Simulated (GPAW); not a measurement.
# CrClO: which magnetic order is lowest, part 2 of 2

Does CrClO prefer parallel or opposed moments, or none?

GPAW 26.7.0; PBE; plane waves with GPAW's PAW setups, scalar-relativistic.

So far. Step 2 (Run 1 (ferro ++)): After 14 cycles the largest moment stands at 2.75 μB. Step 3 (Order 2, typed as antiferro +-): It lies 4.08 meV a seeded atom over the first start, and its largest moment is 2.68 μB against 2.75 μB.

### Step 4. Run 3 (no spin polarisation)

This run holds no moments, which gives a state to set the others against.

nospin.py reads:

```python
import json
import numpy as np
from ase import Atoms
from ase.parallel import paropen, parprint
from gpaw import GPAW

atoms = Atoms(['Cr', 'Cr', 'Cl', 'Cl', 'O', 'O'],
    cell=[[3.19007562, 0.0, 0.0],
         [0.0, 3.86656054, 0.0],
         [0.0, 0.0, 7.95246044]],
    scaled_positions=[[0.0, 0.0, 0.10604032],
         [0.5, 0.5, 0.89395968],
         [0.0, 0.5, 0.68142194],
         [0.5, 0.0, 0.31857806],
         [0.5, 0.0, 0.9478179],
         [0.0, 0.5, 0.0521821]],
    pbc=True)
atoms.calc = GPAW(mode={'name': 'pw', 'ecut': 700},
    xc='PBE',
    kpts={'size': (4, 4, 2), 'gamma': True},
    occupations={'name': 'fermi-dirac', 'width': 0.01},
    convergence={'density': 1e-05, 'energy': 1e-05},
    maxiter=200,
    symmetry={'tolerance': 1e-4},
    txt='nospin.txt')
e = atoms.get_potential_energy(force_consistent=True)
res = {'free_energy': e, 'energy_sigma0': atoms.get_potential_energy(), 'fermi_energy': atoms.calc.get_fermi_level()}
parprint(f'free energy: {e:.6f} eV')
atoms.calc.write('nospin.gpw')
with paropen('results.json', 'w') as f:
    json.dump(res, f)
```

The run is started by

```
$ OMP_NUM_THREADS=1 python3 nospin.py > nospin.log
```

The log of the run:

```text
free energy: -39.242070 eV

--- nospin.txt ---
Input parameters:
  mode=PW(ecut=700),
  convergence={'density': 1e-05, 'energy': 1e-05},
  kpts=MonkhorstPack(size=(4, 4, 2), gamma=True),
  maxiter=200,
  occupations=Occupations(name='fermi-dirac', width=0.01),
  symmetry=Symmetry(tolerance=0.0001),
  xc=XC(name='PBE')

Diagonalizing LCAO Hamiltonian
Converting LCAO to pw mode
   .-------.
  /|       |
 * |  Cr   |
[...]
|          0 |       -15.572 |     2.000 |
|        ... |               |           |
|         12 |         1.317 |     2.000 |
|         13 |         1.383 |     2.000 |
|         14 |         1.496 |     2.000 |
|         15 |         2.051 |     2.000 |
[...]
|         23 |         6.245 |     0.000 |
|         24 |         6.512 |     0.000 |
|         25 |         6.536 |     0.000 |
|         26 |         9.201 |     0.000 |

No gap
No difference between direct/indirect transitions


[key lines of the parts left out:]
Free energy:     -39.242070
Converged in 20 steps
dipole moment: (-28.756840, -34.854995, 0.000075)  # |e|*Ang
Fermi level: 4.638
```

It took 49 s on 1 MPI rank of Intel Xeon Platinum 8488C (Sapphire Rapids), shared host; peak memory 0.23 GiB.

Read from the output:

```
final state : non-magnetic (no spin polarisation)
```

It lies 1488 meV a seeded atom over the first start.

### Step 5. A faulty input

A slip in the input shows what the program catches and what it lets pass.

run.py reads:

```python
import json
import numpy as np
from ase import Atoms
from ase.parallel import paropen, parprint
from gpaw import GPAW

atoms = Atoms(['Cr', 'Cr', 'Cl', 'Cl', 'O', 'O'],
    cell=[[3.19007562, 0.0, 0.0],
         [0.0, 3.86656054, 0.0],
         [0.0, 0.0, 7.95246044]],
    scaled_positions=[[0.0, 0.0, 0.10604032],
         [0.5, 0.5, 0.89395968],
         [0.0, 0.5, 0.68142194],
         [0.5, 0.0, 0.31857806],
         [0.5, 0.0, 0.9478179],
         [0.0, 0.5, 0.0521821]],
    pbc=True,
    magmoms=[3.0, 3.0, 0.0, 0.0, 0.0, 0.0])
atoms.calc = GPAW(mode={'name': 'pw', 'ecut': 700},
    xc='PBE',
    kpts={'size': (4, 4, 2), 'gamma': True},
    occupations={'name': 'fermi-dirac', 'width': 0.01},
    convergence={'density': 1e-05, 'energy': 1e-05},
    maxiter=4,
    symmetry={'tolerance': 1e-4},
    txt='run.txt')
e = atoms.get_potential_energy(force_consistent=True)
res = {'free_energy': e, 'energy_sigma0': atoms.get_potential_energy(), 'fermi_energy': atoms.calc.get_fermi_level()}
res['moments'] = atoms.get_magnetic_moments().tolist()
res['total'] = atoms.get_magnetic_moment()
parprint('site moments (muB):', np.round(res['moments'], 3))
parprint(f"total moment: {res['total']:.3f} muB")
parprint(f'free energy: {e:.6f} eV')
atoms.calc.write('run.gpw')
with paropen('results.json', 'w') as f:
    json.dump(res, f)
```

The run is started by

```
$ OMP_NUM_THREADS=1 python3 run.py > run.log
```

The log of the run:

```text
gpaw.KohnShamConvergenceError

--- run.txt ---
Input parameters:
  mode=PW(ecut=700),
  convergence={'density': 1e-05, 'energy': 1e-05},
  kpts=MonkhorstPack(size=(4, 4, 2), gamma=True),
  maxiter=4,
  occupations=Occupations(name='fermi-dirac', width=0.01),
  symmetry=Symmetry(tolerance=0.0001),
  xc=XC(name='PBE')

Diagonalizing LCAO Hamiltonian
Converting LCAO to pw mode
   .-------.
  /|       |
 * |  Cr   |
 | | O     |
 |Cl       |
 | |       |
 | |       |
 | |       |
 | |       |
 | | Cl    |
 |O.-------.
 Cr       /
 *-------*

Atoms  # Å, Bohr magnetons
|   | symbol |        x |        y |        z |    initial magnetic moments |
|---|--------|----------|----------|----------|-----------------------------|
| 0 |     Cr | 0.000000 | 0.000000 | 0.843281 | ( 0.0000,  0.0000,  3.0000) |
| 1 |     Cr | 1.595038 | 1.933280 | 7.109179 | ( 0.0000,  0.0000,  3.0000) |
| 2 |     Cl | 0.000000 | 1.933280 | 5.418981 | ( 0.0000,  0.0000,  0.0000) |
| 3 |     Cl | 1.595038 | 0.000000 | 2.533479 | ( 0.0000,  0.0000,  0.0000) |
| 4 |      O | 1.595038 | 0.000000 | 7.537484 | ( 0.0000,  0.0000,  0.0000) |
| 5 |      O | 0.000000 | 1.933280 | 0.414976 | ( 0.0000,  0.0000,  0.0000) |

Number of symmetries: 4

BZ-sampling:
  Number of BZ points: 32
  Number of IBZ points: 18

  Monkhorst-Pack size: [4, 4, 2]
  Monkhorst-Pack shift: [0.125, 0.125, 0.25]

Plane wave coefficients: 4150
Cutoff: 700.0 eV

Spin-components: 2 (collinear spins)
Bands:           31
Projectors:      32
Spin-degeneracy: 1
Datatype:        complex128

Parallelization:
  kpt:    1
  domain: 1
  band:   1

Density:
  Valence electrons: 38.0
  Components: 2
  Grid points: [20 24 49]
  Charge: 0.0  # |e|

Potential:
  Grid points: [20 24 49]

[... setups left out ...]
Reference energy: -86356.358293  # eV

convergence criteria:
- Maximum integral of absolute [dens]ity change: 1e-05 electrons / valence electron
- Maximum [total energy] change in last 3 cyles: 1e-05 eV / valence electron
- Maximum integral of absolute [eigenst]ate change: 4e-08 eV^2 / valence electron
maximum number of iterations: 4

SCF iterations
|iter     |      energy | eigst |  dens |  magmom |
|---------|-------------|-------|-------|---------|
|iter:   1|       0s |  -43.591751 | +0.24 |       |  +5.9657|
|iter:   2|       5s |  -42.788273 | -1.36 | -0.77 |  +5.9667|
|iter:   3|      10s |  -42.293498 | -0.95 | -0.82 |  +5.9967|
|iter:   4|      15s |  -42.095604 | -1.60 | -1.04 |  +6.0024|
```

It took 24 s on 1 MPI rank; peak memory 0.29 GiB.

The run stopped without converging, so none of its numbers is a property of the system.

The fault put into the input: too few SCF iterations.

The limit on cycles came before convergence; raising it mends this.

### Step 6. The states side by side

These are free energies at a smearing of 0.01 eV, so its entropy term is in the differences. They are divided by the number of seeded atoms, so that cells of unlike size compare.

Orders:

```tsv
start	final state	typed order kept	energy over the lowest (meV a seeded atom)	largest site moment (μB)	net moment (μB a primitive cell)	mesh matched	CPU time (s)
ferro ++	ferromagnetic	yes	0	2.746	6	yes	74.35
antiferro +-	antiferromagnetic	yes	4.078	2.685	0	yes	65.82
no spin polarisation	non-magnetic	-	1488	0	0	yes	48.76
```

### Step 7. Outcome

```
lowest state found                 : ferromagnetic (typed ferro ++)
largest site moment                : 2.75 μB
next state                         : antiferromagnetic, 4.08 meV a seeded atom higher
energy gained by spin polarisation : 1488 meV a seeded atom
```

**Reading.** The lowest state found is ferromagnetic, reached from the start ferro ++, with moments up to 2.75 μB. The two lowest states lie so close that the mesh, the functional or spin–orbit coupling could swap them. Forming the largest moments gains far more than ordering them, so they should outlast the ordering temperature. Only 3 starts are shown; other collinear patterns, canted and longer-period orders are not.

[Logs and program files are shortened in this print: banners, set-up blocks, solver, clock and traceback lines can be left out without a mark of their own.]

[Logs are printed without paths, hosts, clocks, repeated set-up lines and the standing remarks that a program may print on its own settings, such as how far it seeks lower states.]

[Hosts, paths, dates, database ids (printed as entryN), source tags and the programs' standing remarks are cut or masked in the printed files.]

[Where a cell is said to come from a database of computed structures, the database is the Materials Project.]
